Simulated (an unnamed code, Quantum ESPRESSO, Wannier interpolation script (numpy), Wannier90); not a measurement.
**HfN: intrinsic spin Hall effect**

Aim: the intrinsic spin Hall conductivity of HfN and its change with filling.

Method: PBE, plane waves, spinors with spin–orbit coupling; Wannier interpolation on the unnamed code's states.

The database entry behind the starting cell differs from later determinations by our own check (about 0.3 % short), so it need not match the best structure at ambient conditions.

### 1. The starting structure

Symmetry: Fm-3m, No. 225, cubic system. The conventional cell has a = 4.512 Å, b = 4.512 Å, c = 4.512 Å, α = 90.00°, β = 90.00°, γ = 90.00°. Nearest to Hf lie 6 N at 2.26 Å. N has 6 Hf at 2.26 Å nearest. Farther neighbours and most contacts between anions are not listed.

The cell is taken from the Crystallography Open Database. 

### 2. Self-consistent run

Without spin–orbit coupling the spin Hall conductivity of a non-magnetic crystal vanishes, so the run uses two-component states. It also sets the energy scale for the windows of the Wannier step. A path through the zone is solved too, as a test for the model.

Contents of input.yaml:

```yaml
crystal:
  lattice:
    - [0.0, 2.256, 2.256]
    - [2.256, 0.0, 2.256]
    - [2.256, 2.256, 0.0]
  atoms:
    - { symbol: Hf, position: [0.0, 0.0, 0.0] }
    - { symbol: "N", position: [0.5, 0.5, 0.5] }
kpoints:
  mp_grid: { grid: [8, 8, 8] }
  band_path:
    path:
      - [0.0, 0.0, 0.0]
      - [0.5, 0.0, 0.5]
      - [0.625, 0.25, 0.625]
      - [0.375, 0.375, 0.75]
      - [0.0, 0.0, 0.0]
      - [0.5, 0.5, 0.5]
    npoints: 15
scf:
  occupations: { method: fermi_dirac, width: 0.05 }
  n_extra_bands: 13
  max_iter: 120
hamiltonian:
  xc: pbe
magnetization:
  noncollinear: true
  spin_orbit: true
output:
  write_bands: true
  eigenvalues: true
checkpoint:
  write: ck
```

Run with:

```
$ dft run input.yaml --threads 2 --pin off --max-ram 6144MiB --backend cpu --events-out ev --progress --plain --runs-dir out
```

Numbers of over 12 decimals in the logs are rounded to 6 here.

Log:

```text
scf.n_extra_bands = 13 over 31 filled bands (N_el = 31.0): the run solves 44 bands
Engine: dft, aarch64-unknown-linux-gnu
Pseudopotentials: kind: paw_fr
Pseudopotential: Hf, paw_fr, valence charge 26, recommended cutoff 420 eV (normal), Hf.paw#standard-fr
Pseudopotential: N, paw_fr, valence charge 5, recommended cutoff 420 eV (normal), N.paw#standard-fr
Functional definition: PBE
  parameter kappa = 0.804
  parameter beta = 0.066725
  exchange = pbe_x(kappa = kappa, mu = beta*pi^2/3)
  correlation = pbe_c(beta = beta)
non-collinear run that drives no moment, with spin-orbit: no starting moment large enough to seed its density (crystal.atoms[].spin), no starting occupations that ask for one, no magnetisation constraint and no magnetic field, so the semilocal B_xc is pinned to zero
Crystal: 2 atoms, lattice volume = 22.964 Å³
Basis set: ecut = 420 eV, 459 PW (Γ)
Bands: 44, of which v1, the nominal top of the filled ones, is band 31 counted from 1 (30 counted from 0)
Symmetry: 48 space group operations + 48 with time reversal
Magnetic group: BNS 225.117 (UNI 1619), of the structure as read, at distance tolerance 2.8e-5 Å
k-points: 29 of 512
Projection manifold: j_resolved (fully-relativistic pseudo-atomic orbitals)
Non-local potential: Hf, projectors of the file, l = 0: 3, l = 1: 4, l = 2: 4, l = 3: 6
Non-local potential: N, projectors of the file, l = 0: 2, l = 1: 4, l = 2: 2
PAW form: soft (Blöchl's): semilocal exchange-correlation on the pseudo side does not see the compensation charge
PAW one-centre angular grid: Hf, 590 points (default); XC on 64 Gauss nodes
PAW one-centre angular grid: N, 110 points (default); XC on 64 Gauss nodes
Initial density: superposition of atomic densities (chi_scale 0.1, normalization cell, long waves kept (reshape's long-wave potential 0.00 eV rms))
Initial wavefunctions: pseudopotential atomic-orbital guess
Functional: x = pbe(κ = 0.804, μ = 0.219515), c = pbe(β = 0.066725)
SCF iter   1: F=—  HF=-16127.320486 eV  |F-HF|=—  |Δ(HF+E_count)|=         —  Δρ=4.94e-2  dr2=3.38e-1  dr2_m=0.00e0 (ungated)  ethr=3.10e-3  |M|=0.00e0 ∫|m|=0.00e0 μB  |m|>n=0.0e0 m-floor=0.0e0 τ_xc=0.0e0  β_m=0.30  ⟨swp⟩=5.6  Hψ=2665  notcnv=0  defer=12
preconditioner: auto → Kerker (q_TF=auto, 2.868 Å⁻¹)  [metal: Δε(μ)=0.113 eV  Ē_g=20.914 eV  σ=0.050 eV  W_gap=0.48  n_scr=14 (ndim 8)  ℏωp=41.7 eV  f_vac=0.000  D(μ)=0.71/eV (n_scr^D=0)]
spin=Noncollinear: Kerker preconditioning applied to the charge; magnetization (m_x, m_y, m_z) channels mix plain (no charge-response kernel on spin).
SCF iter   2: F=—  HF=-16127.296713 eV  |F-HF|=—  |Δ(HF+E_count)|=   2.38e-2  Δρ=3.66e-2  dr2=1.59e-1  dr2_m=0.00e0 (ungated)  ethr=1.09e-3  |M|=0.00e0 ∫|m|=0.00e0 μB  |m|>n=0.0e0 m-floor=0.0e0 τ_xc=0.0e0  β_m=0.61  ⟨swp⟩=1.5  Hψ=774  notcnv=0  defer=92
SCF iter   3: F=—  HF=-16127.286888 eV  |F-HF|=—  |Δ(HF+E_count)|=   9.82e-3  Δρ=8.76e-3  dr2=1.04e-2  dr2_m=0.00e0 (ungated)  ethr=5.13e-4  |M|=0.00e0 ∫|m|=0.00e0 μB  |m|>n=0.0e0 m-floor=0.0e0 τ_xc=0.0e0  β_m=0.74  ⟨swp⟩=2.0  Hψ=791  notcnv=0  defer=120
SCF iter   4: F=—  HF=-16127.286740 eV  |F-HF|=—  |Δ(HF+E_count)|=   1.49e-4  Δρ=1.99e-3  dr2=4.92e-4  dr2_m=0.00e0 (ungated)  ethr=3.35e-5  |M|=0.00e0 ∫|m|=0.00e0 μB  |m|>n=0.0e0 m-floor=0.0e0 τ_xc=0.0e0  β_m=0.84  ⟨swp⟩=1.4  Hψ=731  notcnv=0  defer=130
SCF iter   5: F=—  HF=-16127.286889 eV  |F-HF|=—  |Δ(HF+E_count)|=   1.49e-4  Δρ=7.51e-4  dr2=8.27e-5  dr2_m=0.00e0 (ungated)  ethr=1.59e-6  |M|=0.00e0 ∫|m|=0.00e0 μB  |m|>n=0.0e0 m-floor=0.0e0 τ_xc=0.0e0  β_m=0.67  ⟨swp⟩=2.1  Hψ=1040  notcnv=0  defer=130
SCF iter   6: F=—  HF=-16127.286723 eV  |F-HF|=—  |Δ(HF+E_count)|=   1.66e-4  Δρ=2.66e-4  dr2=1.18e-5  dr2_m=0.00e0 (ungated)  ethr=2.67e-7  |M|=0.00e0 ∫|m|=0.00e0 μB  |m|>n=0.0e0 m-floor=0.0e0 τ_xc=0.0e0  β_m=0.83  ⟨swp⟩=2.5  Hψ=1179  notcnv=0  defer=130
SCF iter   7: F=—  HF=-16127.286727 eV  |F-HF|=—  |Δ(HF+E_count)|=   4.36e-6  Δρ=7.88e-5  dr2=9.58e-7  dr2_m=0.00e0 (ungated)  ethr=3.80e-8  |M|=0.00e0 ∫|m|=0.00e0 μB  |m|>n=0.0e0 m-floor=0.0e0 τ_xc=0.0e0  β_m=0.92  ⟨swp⟩=2.2  Hψ=1015  notcnv=0  defer=130
SCF iter   8: F=-16127.286727 eV  HF=-16127.286727 eV  |F-HF|=1.41e-8  |Δ(HF+E_count)|=   3.44e-8  Δρ=8.84e-6  dr2=8.71e-9  dr2_m=0.00e0 (ungated)  ethr=3.23e-10  |M|=0.00e0 ∫|m|=0.00e0 μB  |m|>n=0.0e0 m-floor=0.0e0 τ_xc=0.0e0  ⟨swp⟩=6.6  Hψ=2828  notcnv=0
SCF 1 converged in 8 iterations: F = -16127.286727 eV  dr2 = 8.71e-9
  greatest PAW one-centre occupation: 0.998 electrons in one spin orbital (limit 2), on the Hf atom at site 0 (counted from 0), in its partial waves of l = 0
NSCF: frozen V_eff on 76 k-points
SCF converged after 8 iterations
Magnetization: |M| = 0.0000 μB,  M = (+0.0000, +0.0000, +0.0000) μB
Absolute magnetization: 0.0000 μB (∫|m|)
  site 0: m = (+0.0000, +0.0000, +0.0000) μB, |m| = 0.0000 μB  (R = 0.93 Å)
  site 1: m = (+0.0000, +0.0000, +0.0000) μB, |m| = 0.0000 μB  (R = 0.93 Å)
Free energy (F): -16127.286727 eV
Harris-Foulkes:  -16127.286727 eV  (|F-HF|=1.41e-8)
Internal energy: -16127.279905 eV  (E = F + TS)
E sigma→0 (E₀):  -16127.283316 eV
Entropy (-TS):   -0.006822 eV (-3.411 meV/atom)
Fermi energy:    23.985953 eV
--- Per-component energies (eV) ---
  E_band       = 185.282520
  E_kinetic    = 557.890000
  E_local      = -4707.272958  (includes V_loc(G=0)·N_el)
  E_nonlocal   = -1199.779580
  E_hartree    = 2237.505691
  E_xc         = -361.617950
  E_vxc        = -345.171997  (∫ρ·V_xc dr)
  E_paw        = -7073.314627  (= ΣΔE_a)
  E_vpaw       = 1404.603622  (= ΣTr[D̂ρ^β])
  E_aug_tail   = 0.000096  (compensation charges beyond the density's cutoff)
  E_ewald      = -5580.690577
  E_smearing   = -0.006822  (= −TS)
  E_closure    = 0.000000  (closes the sum)
  Σ components = -16127.286727   (vs F -16127.286727, Δ=0.00e0)
--- Band table (eV; the first three rows and the last of 29) ---
  k-point 0: bands = [... 27 lower, 21.1058, 21.1058, 21.1058, 23.5169, 23.5169, 23.5169, 23.5169, 23.8174, ... 9 higher]
  k-point 1: bands = [... 27 lower, 20.2248, 20.2588, 20.2588, 23.8825, 23.8825, 24.0563, 24.0563, 24.2574, ... 9 higher]
  k-point 2: bands = [... 27 lower, 18.9655, 18.9876, 18.9876, 24.5492, 24.5492, 25.2819, 25.2819, 25.4107, ... 9 higher]
  k-point 28: bands = [... 27 lower, 18.1808, 18.7781, 18.7781, 25.0650, 25.0650, 25.1923, 25.1923, 29.2664, ... 9 higher]
```

The job ended after 5.9 s (2 threads of Arm Neoverse V2, shared host; peak memory 0.41 GiB; 11 s of CPU time).

The column dr2 measures how far the density is from self-consistency, as an energy; F and HF (Harris–Foulkes) agree once it is small.

This step gave:

```yaml
fermi_energy: 23.99 eV
```

The run, held to time reversal, converged; its Fermi energy lies at 23.99 eV on this program's zero.

### 3. Overlaps and projections

Hall sums need up to millions of k-points, far too many to solve directly. Wannier functions carry the Hamiltonian from a coarse mesh to any point. States in the frozen window are kept exactly on the mesh, and the wide outer window gives the s and p orbitals states to project on.

Trial orbitals: Hf 6s, Hf 5d and N 2p (18 spinor functions). The windows are counted from the Fermi energy of the run before: outer to 15.6 eV above it, frozen to 1.7 eV.

input.yaml, the sections that differ from step 2:

```yaml
kpoints:
  mp_grid: { grid: [8, 8, 8] }
checkpoint:
  read: ck
output:
  wannier:
    kmesh: [5, 5, 5]
    projections:
      - { species: Hf, l: s, shell: 6 }
      - { species: Hf, l: d, shell: 5 }
      - { species: "N", l: p, shell: 2 }
    seedname: w
    disentanglement: { window: [14.91, 39.58], frozen_window: [14.91, 25.65] }
# crystal, scf, hamiltonian, magnetization: as in step 2
```

Log:

```text
[...]
Crystal: 2 atoms, lattice volume = 22.964 Å³
Basis set: ecut = 420 eV, 459 PW (Γ)
Bands: 44, of which v1, the nominal top of the filled ones, is band 31 counted from 1 (30 counted from 0)
[... 1 set-up line left out ...]
[...]
k-points: 29 of 512
Projection manifold: j_resolved (fully-relativistic pseudo-atomic orbitals)
[...]
Stability of the state it starts from, as read at its close in the noncollinear treatment: not read negative (Ritz values of 1 − χ₀K, real part plus size of imaginary part, from 0.99 to 1.0, by its mixing steps under the symmetry group of the SCF that read it)
[...]
iter 1 solved again at ethr=2.33e-8 eV; its pass at ethr=3.10e-3 eV (dr2=7.22e-6 eV) is discarded
[...]
SCF iter   2: F=-16127.286727 eV  HF=-16127.286727 eV  |F-HF|=1.08e-8  |Δ(HF+E_count)|=   1.40e-8  Δρ=6.00e-6  dr2=3.51e-9  dr2_m=0.00e0 (ungated)  ethr=2.81e-11  |M|=0.00e0 ∫|m|=0.00e0 μB  |m|>n=0.0e0 m-floor=0.0e0 τ_xc=0.0e0  ⟨swp⟩=6.1  Hψ=2309  notcnv=0
SCF 1 converged in 2 iterations: F = -16127.286727 eV  dr2 = 3.51e-9
[...]
NSCF: frozen V_eff on 12 k-points
the Wannier pass solved 12 of the 125 points of its mesh, and has the states at the others by symmetry: states obtained by the crystal's operations at points that were solved too leave a residual of 3.78e-13 eV (read by the count's bands and the next), within 4.76e-6 eV
[...]
SCF converged after 2 iterations
Magnetization: |M| = 0.0000 μB,  M = (+0.0000, +0.0000, +0.0000) μB
Absolute magnetization: 0.0000 μB (∫|m|)
  site 0: m = (+0.0000, +0.0000, +0.0000) μB, |m| = 0.0000 μB  (R = 0.93 Å)
  site 1: m = (+0.0000, +0.0000, +0.0000) μB, |m| = 0.0000 μB  (R = 0.93 Å)
Free energy (F): -16127.286727 eV
[...]
Internal energy: -16127.279905 eV  (E = F + TS)
E sigma→0 (E₀):  -16127.283316 eV
Entropy (-TS):   -0.006823 eV (-3.411 meV/atom)
Fermi energy:    23.985941 eV
[...]
--- Band table (eV; the first three rows and the last of 29) ---
  k-point 0: bands = [... 27 lower, 21.1058, 21.1058, 21.1058, 23.5168, 23.5168, 23.5168, 23.5168, 23.8174, ... 9 higher]
  k-point 1: bands = [... 27 lower, 20.2248, 20.2588, 20.2588, 23.8825, 23.8825, 24.0563, 24.0563, 24.2573, ... 9 higher]
  k-point 2: bands = [... 27 lower, 18.9655, 18.9876, 18.9876, 24.5491, 24.5491, 25.2819, 25.2819, 25.4106, ... 9 higher]
  k-point 28: bands = [... 27 lower, 18.1808, 18.7781, 18.7781, 25.0650, 25.0650, 25.1923, 25.1923, 29.2664, ... 9 higher]
```

The job ended after 6.3 s (2 threads; peak memory 0.5 GiB; 11 s of CPU time).

The run wrote the overlaps, projections and energies for the next step.

### 4. Interpolation on dense meshes

Now the model is summed over the zone. Several meshes show the convergence; the finer ones use the symmetry of the state to skip equivalent points.

A script picks the subspace from the projections, lowers the spread by a short descent, and takes spin and orbital operators from the orthonormalised projections. Pairs of states closer than 0.02 eV are damped in the spin and orbital sums (the key broadening serves the optics alone). Meshes are rounded to multiples of the Wannier mesh, and the results are averaged over the point group, which imposes its zeros and equalities. The tops of the windows are set anew from the energies on the Wannier mesh. 

Contents of berry.in:

```
seed = w
model = projections
fermi_energy = 23.98595
temperature = 300
threads = 2
electrons = 7
meshes = 40 40 40  80 80 80  120 120 120
reduce_mesh = true
outer_window = 14.91 38.11
frozen_window = 14.91 25.90
subspace_iterations = 15
spread_steps = 150
start = atomic
broadening = 0.05
bands_file = bands.tsv
path = 0 0 0  0.5 0 0.5  0.625 0.25 0.625  0.375 0.375 0.75  0 0 0  0.5 0.5 0.5
check_window = 1.5
```

Run with:

```
$ python berry.py berry.in
```

Log:

```text
Wannier interpolation of Berry-phase quantities

 bands 48, functions 18, k-points 125 (5 5 5), neighbours 8
 states in the outer window: 20 to 22; frozen: 6 to 14
 subspace: Omega_I = 24.6145 A^2 after 15 iterations; least singular value of the projections 2.78e-01; spread descent 23 steps; share on the trial orbitals 0.9959
 total spread 26.0502 A^2
   n      centre (A)                     spread (A^2)
   1    0.0000    0.0000    0.0000     2.6796
   2    0.0000    0.0000    0.0000     2.6796
   3    0.0000    0.0000    0.0000     1.3475
   4    0.0000    0.0000    0.0000     1.3475
   5    0.0000    0.0000    0.0000     1.6639
   6    0.0000    0.0000    0.0000     1.6639
[...]
sums are averaged over 96 operations of the point group (48 with time reversal)
 Fermi level of the model for 7 electrons at 300 K: 24.0016 eV (+16 meV from the typed one)

 bands on the path within 1.5 eV of the Fermi level: miss against the run's own, r.m.s. 88.6 meV, largest 590 meV (338 levels)
 model ready after 5 s

 anomalous Hall conductivity at the Fermi level (S/cm)
   mesh            T = 0: yz          zx          xy    |  T: yz          zx          xy       seconds   points summed
   40   40   40          0.0         0.0         0.0  |         0.0         0.0         0.0      14.8     64000
   80   80   80          0.0         0.0         0.0  |         0.0         0.0         0.0       4.4     18125
  120  120  120          0.0         0.0         0.0  |         0.0         0.0         0.0      11.9     51625
 mesh 40 40 40: spin Hall z:xy x:yz y:zx    -166.0    -166.0    -166.0; orbital     531.7     531.7     531.7; Nernst   0.000   0.000   0.000
 mesh 80 80 80: spin Hall z:xy x:yz y:zx    -172.2    -172.2    -172.2; orbital     534.4     534.4     534.4; Nernst   0.000   0.000   0.000
 mesh 120 120 120: spin Hall z:xy x:yz y:zx    -168.7    -168.7    -168.7; orbital     532.3     532.3     532.3; Nernst   0.000   0.000   0.000
 largest part removed by the averaging on the shifted mesh 40 40 40 (noise of model and mesh): ahc 0, shc 9, ohc 3

 at the Fermi level, T = 300 K: states below 7.000, density of states 0.579 /eV a cell
[...]
plasma energies xx yy zz (eV):    9.339    9.339    9.339
[...]
spin Hall conductivity ((hbar/e) S/cm); rows current, columns field
   x         0.0        0.0        0.0
             0.0        0.0     -168.7
             0.0      168.7        0.0
   y         0.0        0.0      168.7
             0.0        0.0        0.0
          -168.7        0.0        0.0
   z         0.0     -168.7        0.0
           168.7        0.0        0.0
             0.0        0.0        0.0
 orbital (atom-centred) Hall conductivity ((hbar/e) S/cm); rows current, columns field
   x         0.0        0.0        0.0
             0.0        0.0      532.3
             0.0     -532.3        0.0
   y         0.0        0.0     -532.3
             0.0        0.0        0.0
           532.3        0.0        0.0
   z         0.0      532.3        0.0
          -532.3        0.0        0.0
             0.0        0.0        0.0
[...]
done after 36 s
```

Elapsed: 36 s, on 2 threads; peak memory 0.22 GiB.

The model misses the run's bands near the Fermi energy by more than 50 meV r.m.s. or 400 meV, so its sums are not taken as properties.

Read from the output:

| Quantity | Value |
| --- | --- |
| least singular value of the projections | 0.2783 |
| miss along the path near the Fermi energy, r.m.s. | 0.08859 eV |
| miss along the path near the Fermi energy, largest | 0.5897 eV |

### 5. Summary of results

| Item | Value |
| --- | --- |
| Hall conductivities | none obtained |

What this shows: No Hall value is taken from this chain: the model missed its limits, as told above.

[Logs and program files are shortened in this print: banners, set-up blocks, solver, clock and traceback lines can be left out without a mark of their own.]

[Logs are printed without paths, hosts, clocks, repeated set-up lines and the standing remarks that a program may print on its own settings, such as how far it seeks lower states.]

[Hosts, paths, dates, database ids (printed as entryN), source tags and the programs' standing remarks are cut or masked in the printed files.]

[Where a cell is said to come from a database of computed structures, the database is the Materials Project.]

[Lattice constants of own cells that a recipe calls measured were typed without a cited source.]

[This study's Quantum ESPRESSO runs used version 7.5.]
